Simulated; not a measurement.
# SiGe: hot electrons and the phonons, part 2 of 2

Wanted: frequencies and pressure of SiGe with hot electrons and cold ions. The cell was relaxed beforehand at this level; its volume lies 0.3 % under that of the starting entry.

DFT PBEsol, scalar-relativistic, plane waves, PAW.

So far. Step 8 (Phonons, smearing width 0.5 eV, width 0.5 eV): Against step 6 (now smearing width 0.5 eV and width 0.5 eV), the free energy moves by -54.5 meV an atom. Step 9 (Ground state, smearing width 0.9 eV, width 0.9 eV): Against step 7 (now smearing width 0.9 eV and width 0.9 eV), the free energy moves by -278.6 meV an atom and the pressure goes from 0.61 to 3.16 GPa. The relaxed cell has a = 3.900, c = 6.444 Å (conventional setting).

In doubt: the program warns that the response may not be converged on this k-mesh (step 12), which bears on dielectric and field responses.

## 11. Dispersion with thermal carriers, carrier screening no

The reference: the carriers enter the force constants, but the long-range dipole term is left unscreened.

This step: DFT PBEsol, scalar-relativistic, plane waves, PAW.

File input.yaml:

```yaml
crystal:
  lattice:
    - [3.9003356307, 2.883e-07, 0.0]
    - [-1.9501680651, 3.3777895953, 0.0]
    - [0.0, 0.0, 6.4443342403]
  atoms:
    - { symbol: Si, position: [0.6666666667, 0.3333333333, 0.8745218492] }
    - { symbol: Si, position: [0.3333333333, 0.6666666667, 0.3745218492] }
    - { symbol: Ge, position: [0.6666666667, 0.3333333333, 0.5004771508] }
    - { symbol: Ge, position: [0.3333333333, 0.6666666667, 0.0004771508] }
kpoints:
  mp_grid: { grid: [12, 12, 6] }
hamiltonian:
  xc: pbesol
scf:
  occupations: { method: fermi_dirac, width: 0.45 }
  n_extra_bands: 10
output:
  eigenvalues: true
phonons:
  method: dfpt
  qmesh: [2, 2, 2]
  temperatures: { t_max: 1000, t_step: 50 }
  qpath:
    path:
      - [[0.0, 0.0, 0.0], [0.5, 0.0, 0.0], [0.33333333, 0.33333333, 0.0], [0.0, 0.0, 0.0], [0.0, 0.0, 0.5], [0.5, 0.0, 0.5], [0.33333333, 0.33333333, 0.5], [0.0, 0.0, 0.5]]
      - [[0.5, 0.0, 0.5], [0.5, 0.0, 0.0]]
      - [[0.33333333, 0.33333333, 0.5], [0.33333333, 0.33333333, 0.0]]
    npoints: 10
```

Started as:

```sh
> dft run input.yaml --threads 4 --pin off --max-ram 8192MiB --backend cpu --events-out ev --progress --plain --runs-dir out
```

Wall time 5.7 min (4 threads of Arm Neoverse V2, shared host); peak memory 2.9 GiB.

Numbers from this step:

| Item | Value |
| --- | --- |
| free energy | -9750.0296 eV |
| energy at zero smearing | -9749.7656 eV |
| smearing term TS | 0.5280 eV |
| energy per atom | -2437.4414 eV |
| ε static absent | rigid_motions_undeclared |
| lowest on path | 0 cm⁻¹ |
| zero point energy | 0.1814 eV/cell |
| unstable on mesh | no |
| share imaginary | 0 |
| highest frequency | 383.9 cm⁻¹ |
| mean frequency | 243.8 cm⁻¹ |
| phonon gap | 215.9, 334 cm⁻¹, widest gap in the spectrum |
| Debye temperature moment2 | 512 K, from the second moment of the spectrum |
| log mean frequency | 200.7 cm⁻¹ |

ε∞:

```
14.13  0.00  0.00
 0.00 14.13  0.00
 0.00  0.00 15.32
```

Born charge (rows field, columns displacement) (e), principal values of the symmetric part by kind of site:

```
atom  atoms with these values      low   middle     high     mean
 Si1                        2   0.1418   0.1418   0.1606   0.1481
 Ge3                        2  -0.1606  -0.1418  -0.1418  -0.1481
```

In full for Ge3:

```
-0.1418  0.0000  0.0000
 0.0000 -0.1418  0.0000
 0.0000  0.0000 -0.1606
```

LO-TO term included. Phonon branches along the path, in cm⁻¹:

```
    point  branch 1  branch 2  branch 3  branch 4  branch 9  branch 10  branch 11  branch 12
        Γ         0         0         0        67       371        377        382        382
  halfway        47        61        78       122       371        374        380        382
        M        67        87       109       125       364        369        377        382
  halfway        94       107       110       124       366        371        376        383
        K       115       117       117       126       367        373        373        384
  halfway        65        68        91       127       370        374        377        383
        Γ         0         0         0        67       371        377        382        382
  halfway        35        35        67        67       372        374        380        380
        A        58        58        58        58       376        376        376        376
  halfway        72        72        91        91       372        372        375        375
        L        84        84        88        88       368        368        370        370
  halfway        79        79       111       111       366        366        374        374
        H        76        76       130       130       366        366        375        375
  halfway        85        85        88        88       369        369        376        376
        A        58        58        58        58       376        376        376        376
jump to L        84        84        88        88       368        368        370        370
  halfway        74        88        94       110       364        368        374        380
        M        67        87       109       125       364        369        377        382
jump to H        76        76       130       130       366        366        375        375
  halfway        96        96       122       130       369        371        371        381
        K       115       117       117       126       367        373        373        384
```

The phonon density of states has structure finer than the step of the table below, so its rows give means over 20 cm⁻¹, whole bins alone (the curve runs from 2.5 to 382 cm⁻¹). Peaks (cm⁻¹: height): 77.5: 0.0849, 207.5: 0.0833, 372.5: 0.281.

Tetrahedra on 18 18 10, mean over bins of 5 cm⁻¹. Table of phonon density of states by wavenumber; means over each step:

wavenumber (cm⁻¹), phonon density of states (1/cm⁻¹/cell) and a bar:
```
       20      0.002 
       40      0.008 ##
       60      0.027 #######
       80      0.074 ###################
      100      0.056 ##############
      120      0.038 ##########
      140      0.009 ##
      160      0.009 ##
      180      0.018 #####
      200      0.047 ############
      220      0.013 ###
      240      0.000 
      260      0.000 
      280      0.000 
      300      0.000 
      320      0.000 
      340      0.037 ##########
      360      0.117 ##############################
```

Harmonic. Thermo, by row:

```
T (K)  F_vib (meV/atom)  S (J/mol-atom/K)  C_V (J/mol-atom/K)
    0             45.35                 0                   0
   50             44.87             3.022               5.677
  100             41.81             8.792               11.41
  150             35.81             14.31               15.87
  200             27.07             19.32                18.8
  250             15.89             23.72               20.61
  300              2.58             27.59               21.77
  350            -12.62                31               22.53
  400            -29.49             34.05               23.05
  450            -47.86             36.79               23.42
  500            -67.58             39.27                23.7
  550            -88.52             41.54                23.9
  600            -110.6             43.62               24.06
  650            -133.7             45.56               24.19
  700            -157.8             47.35               24.29
  750            -182.8             49.03               24.37
  800            -208.6             50.61               24.44
  850            -235.2             52.09                24.5
  900            -262.6             53.49               24.54
  950            -290.6             54.82               24.58
 1000            -319.4             56.08               24.62
```

Table of C_V, S by temperature; values in J/mol-atom/K:

```
temperature (K)   C_V     S
              0     0     0
             50  5.68  3.02
            100  11.4  8.79
            150  15.9  14.3
            200  18.8  19.3
            250  20.6  23.7
            300  21.8  27.6
            350  22.5  31.0
            400  23.0  34.0
            450  23.4  36.8
            500  23.7  39.3
            550  23.9  41.5
            600  24.1  43.6
            650  24.2  45.6
            700  24.3  47.4
            750  24.4  49.0
            800  24.4  50.6
            850  24.5  52.1
            900  24.5  53.5
            950  24.6  54.8
           1000  24.6  56.1
```

No LO-TO term; unit eigenvectors of the mass-weighted matrix. Modes at Γ, with each element's share of the kinetic energy:

```
mode  frequency (cm⁻¹)  symmetry  Si %  Ge %
   1               0.0         -    28    72
   2               0.0         -    28    72
   3               0.0         -    28    72
   4              67.2        E2    26    74
   5              67.2        E2    26    74
   6             210.9        B1     3    97
   7             357.4        B1    97     3
   8             371.0        E2    74    26
   9             371.0        E2    74    26
  10             376.8        A1    72    28
  11             381.9        E1    72    28
  12             381.9        E1    72    28
```

Displacements in mode 5 (67.2 cm⁻¹), the largest set to 1:
```
Si1  0.95  0.01  0.00
Si2 -0.95 -0.01  0.00
Ge3 -1.00 -0.01  0.00
Ge4  1.00  0.01  0.00
```

Displacements in mode 12 (381.9 cm⁻¹), the largest set to 1:
```
Si1  1.00  0.18  0.00
Si2  1.00  0.18  0.00
Ge3 -0.39 -0.07  0.00
Ge4 -0.39 -0.07  0.00
```

Lowest modes at the softest wavevector of the mesh; phase exp(i q.(R + tau)). The modes at q = (0.000, 0.000, 0.500) (shares of kinetic energy by element, %):

```
mode  frequency (cm⁻¹)  Si %  Ge %
   1              58.4    27    73
   2              58.4    27    73
   3              58.4    27    73
   4              58.4    27    73
   5             147.2    19    81
   6             147.2    19    81
```

Displacements in mode 3 (58.4 cm⁻¹), the largest set to 1, in the home cell (x, y, z of the real part, then of the imaginary part):
```
Si1 -0.97  0.02  0.00  0.00 -0.03  0.00
Si2  0.04 -0.01  0.00 -0.01 -0.01  0.00
Ge3 -0.01 -0.01  0.00 -0.01 -0.01  0.00
Ge4  1.00 -0.02  0.00  0.00  0.03  0.00
```

Displacements in mode 5 (147.2 cm⁻¹), the largest set to 1, in the home cell (x, y, z of the real part, then of the imaginary part):
```
Si1  0.00  0.00 -0.28  0.00  0.00 -0.03
Si2  0.00  0.00  0.75  0.00  0.00 -0.01
Ge3  0.00  0.00  0.23  0.00  0.00 -0.04
Ge4  0.00  0.00  1.00  0.00  0.00  0.01
```

The modes has structure finer than the step of the table below, so its rows give means over 20 cm⁻¹, whole bins alone (the curve runs from -10 to 405 cm⁻¹). Peaks (cm⁻¹: height): Ge 81.4: 0.0649, 206.8: 0.0722, 371.4: 0.0632; Si 371.4: 0.208.

Phonopy on the run's constants, 17x17x9 mesh, Gaussian sigma 3.0 cm⁻¹. Table of modes by wavenumber; means over each step; values in 1/cm⁻¹/cell:

```
wavenumber (cm⁻¹)       Ge       Si
                0   7.5e-5   2.8e-5
               20  0.00132   5.0e-4
               40  0.00574  0.00215
               60   0.0197  0.00703
               80   0.0555   0.0187
              100   0.0422   0.0133
              120   0.0292  0.00842
              140  0.00740  0.00192
              160  0.00761  0.00153
              180   0.0160  0.00218
              200   0.0445  0.00212
              220   0.0127   2.8e-4
              240        0        0
              260        0        0
              280        0        0
              300        0        0
              320   3.7e-6   2.1e-4
              340  0.00207   0.0353
              360   0.0224   0.0948
              380   0.0337    0.111
```

Harmonic mean-square displacement, third of the trace. U eq, by row:

```
T (K)  Si1 U_eq (Å²)  Si2 U_eq (Å²)  Ge3 U_eq (Å²)  Ge4 U_eq (Å²)
    0        0.00267        0.00267        0.00194        0.00194
  100        0.00424        0.00424        0.00368        0.00368
  300        0.00987        0.00987        0.00974        0.00974
  600        0.01906        0.01906         0.0192         0.0192
```

U (Cartesian) at 300 K (Å²), principal values of the symmetric part by kind of site:

```
atom  atoms with these values     low  middle    high    mean
 Si1                        2  0.0090  0.0103  0.0103  0.0099
 Ge3                        2  0.0089  0.0102  0.0102  0.0097
```

In full for Ge3:

```
0.0102 0.0000 0.0000
0.0000 0.0102 0.0000
0.0000 0.0000 0.0089
```

Transverse modes. Infrared lines, with heights relative to the strongest:

```
position (cm⁻¹)  label  IR intensity ((D/A)^2/amu), degenerate modes summed, relative
             67     E2                                                            0.0
            211     B1                                                            0.0
            357     B1                                                            0.0
            371     E2                                                            0.0
            377     A1                                                             64
            382     E1                                                            100
```

## 12. Dispersion with thermal carriers, carrier screening yes

input.yaml, as its differences from that of step 11:

```diff
@@ -29 +29,2 @@
     npoints: 10
+  carrier_screening: true
```

It took 8.5 min on 4 threads; peak memory 6.3 GiB; 33 min of CPU time.

ε∞:

```
14.12  0.00  0.00
 0.00 14.12  0.00
 0.00  0.00 15.32
```

The principal values of the ε∞ are 14.12, 14.12 and 15.32.

## 13. Phonons, smearing width 0.9 eV, width 0.9 eV

A run of this session that gave no result, listed at the end.

input.yaml, the sections that differ from step 12:

```yaml
scf:
  occupations: { method: fermi_dirac, width: 0.9 }
  n_extra_bands: 10
phonons:
  method: dfpt
# crystal, kpoints, hamiltonian, output: as in step 12
```

Elapsed: 14 s, on 4 threads; peak memory 0.71 GiB.

The run ended with an error after its SCF cycle had converged; no result of it is taken.

## 14. Results

* Fermi-Dirac width x as an electron temperature (eV), first and last: 0.05 and 0.9
* electron temperature (K), first and last: 580 and 10444
* pressure change (GPa), first and last: 0 and 3.163
* gap between the band sets (eV), first and last: 0.3476 and 0.3987
* Fermi level - valence top (eV), first and last: 0.1246 and -0.1113
* largest force component (eV/Å), first and last: 3.00e-4 and 0.0991

What this shows: At the last point the carriers raise the mean pressure on the clamped cell by 3.2 GPa. Frequencies are ranked by size, not followed by pattern, so where modes cross a single mode can soften far more than these figures show. Members whose phonon run failed have blanks; those runs are listed at the end. In the members of the series only the zone centre was solved for the phonons. The ions stay cold while the electrons are hot. Spin–orbit coupling is left out, which can shift and split bands of the heavier elements.

[Launcher and loader lines and one remark on files are left out of these logs.]

[Logs are printed without paths, hosts, clocks, repeated set-up lines and the standing remarks that a program may print on its own settings, such as how far it seeks lower states.]

[Hosts, paths, dates, database ids (printed as entryN), source tags and the programs' standing remarks are cut or masked in the printed files.]
